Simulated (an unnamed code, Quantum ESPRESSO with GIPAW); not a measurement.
# 17O assignment in SrAl2B2O7

The values are calculated: DFT, PBEsol, plane-wave PAW (pslibrary 1.0.0 recipes), scalar-relativistic, GIPAW shieldings (Quantum ESPRESSO with GIPAW, a patched development version); field gradients by the unnamed code. Shieldings are without the macroscopic shape term, which is common to all sites.

```
Sr Al O B
1.0
     2.45181    1.41556    7.97820
    -2.45181    1.41556    7.97820
     0.00000   -2.83111    7.97820
Sr Al O B
1 2 7 2
Cartesian
  0.0000 0.0000 0.0000
  0.0000 0.0000 10.2831
  0.0000 0.0000 13.6515
  0.4769 1.5272 9.6321
  -1.5611 -0.3506 9.6321
  1.0842 -1.1766 9.6321
  1.0842 1.1766 14.3025
  0.4769 -1.5272 14.3025
  -1.5611 0.3506 14.3025
  0.0000 0.0000 11.9673
  0.0000 0.0000 6.3363
  0.0000 0.0000 17.5983
```

The cell is an entry of the Crystallography Open Database; it need not be the form that is stable at ambient conditions.

The O sites:

```
site  atom no.  atoms in cell  site symmetry                         surroundings     bonds (Å)
O(1)         4              6              1  bridging Al-O-B, 138°; 3 neighbours  1.39 to 2.58
O(2)        10              1             32               bridging Al-O-Al, 180°         1.684
```

The lines to be assigned:

```
line  σ_iso (ppm)  relative area  span (ppm)   skew  |C_Q| (MHz)   η_Q
   A        251.0              1        89.1   1.00         2.80  0.00
   B        153.1              6       132.1  -0.09         4.20  0.73
```

Simulated spectrum: 17O fast MAS, 16.4 T (94.7 MHz), central transition to second order, lines broadened by 1.6 ppm; the axis counts ppm from the isotropic position of the most shielded site, as −Δσ; rigid lattice, with dipolar and J couplings and satellite transitions left out.

```csv
offset (ppm),intensity
108.3,0.00
104.2,0.00
100.1,0.01
96.0,0.33
92.2,0.42
88.1,0.58
85.0,0.91
84.0,0.85
81.2,1.00
80.3,0.76
76.1,0.31
72.0,0.24
68.3,0.10
64.2,0.00
60.1,0.00
56.0,0.00
52.2,0.00
48.1,0.00
44.0,0.00
40.2,0.00
36.1,0.00
32.0,0.00
28.2,0.00
24.1,0.00
20.0,0.00
15.9,0.00
12.1,0.00
8.0,0.00
3.9,0.00
0.1,0.01
-2.4,0.37
-4.0,0.26
-7.5,0.31
-8.1,0.28
-11.9,0.03
-16.0,0.00
-20.1,0.00
-23.9,0.00
```

Most prominent maxima (ppm: height): 85.0: 0.91, 81.2: 1.00, -2.4: 0.37, -7.5: 0.31.

**Question.** Which site gives which line?

The calculated assignment is A is O(2) (bridging Al-O-Al, 180°); B is O(1) (bridging Al-O-B, 138°; 3 neighbours). The areas settle A and B, whose multiplicities are unique. O(2) lies on an axis of order three or more, which demands η_Q = 0 and an axial or isotropic tensor. The kinds of oxygen differ: bridging Al-O-Al (O(2)) has σ near 251 ppm and |C_Q| near 2.8 MHz; bridging Al-O-B (O(1)) has σ near 153 ppm and |C_Q| near 4.2 MHz.

Measured cost (PBEsol, SrAl2B2O7, 12 atoms, k-mesh 4×4×4), on shared hosts:

| program | run | cutoff | hardware | wall time |
| --- | --- | --- | --- | --- |
| unnamed code | SCF and fields at the nuclei | 420 eV | 4 threads of Arm Neoverse V2 | 2.6 s |

Each time is that of one step. Some steps read the files of earlier runs, which need not all be listed here.

[Banner, clock, file and message-heading lines were taken out of the pw.x and gipaw.x logs.]

[Logs are printed without paths, hosts, clocks, repeated set-up lines and the standing remarks that a program may print on its own settings, such as how far it seeks lower states.]

[Hosts, paths, dates, database ids (printed as entryN), source tags and the programs' standing remarks are cut or masked in the printed files.]

[This study's Quantum ESPRESSO runs used a patched development version (8.0dev).]
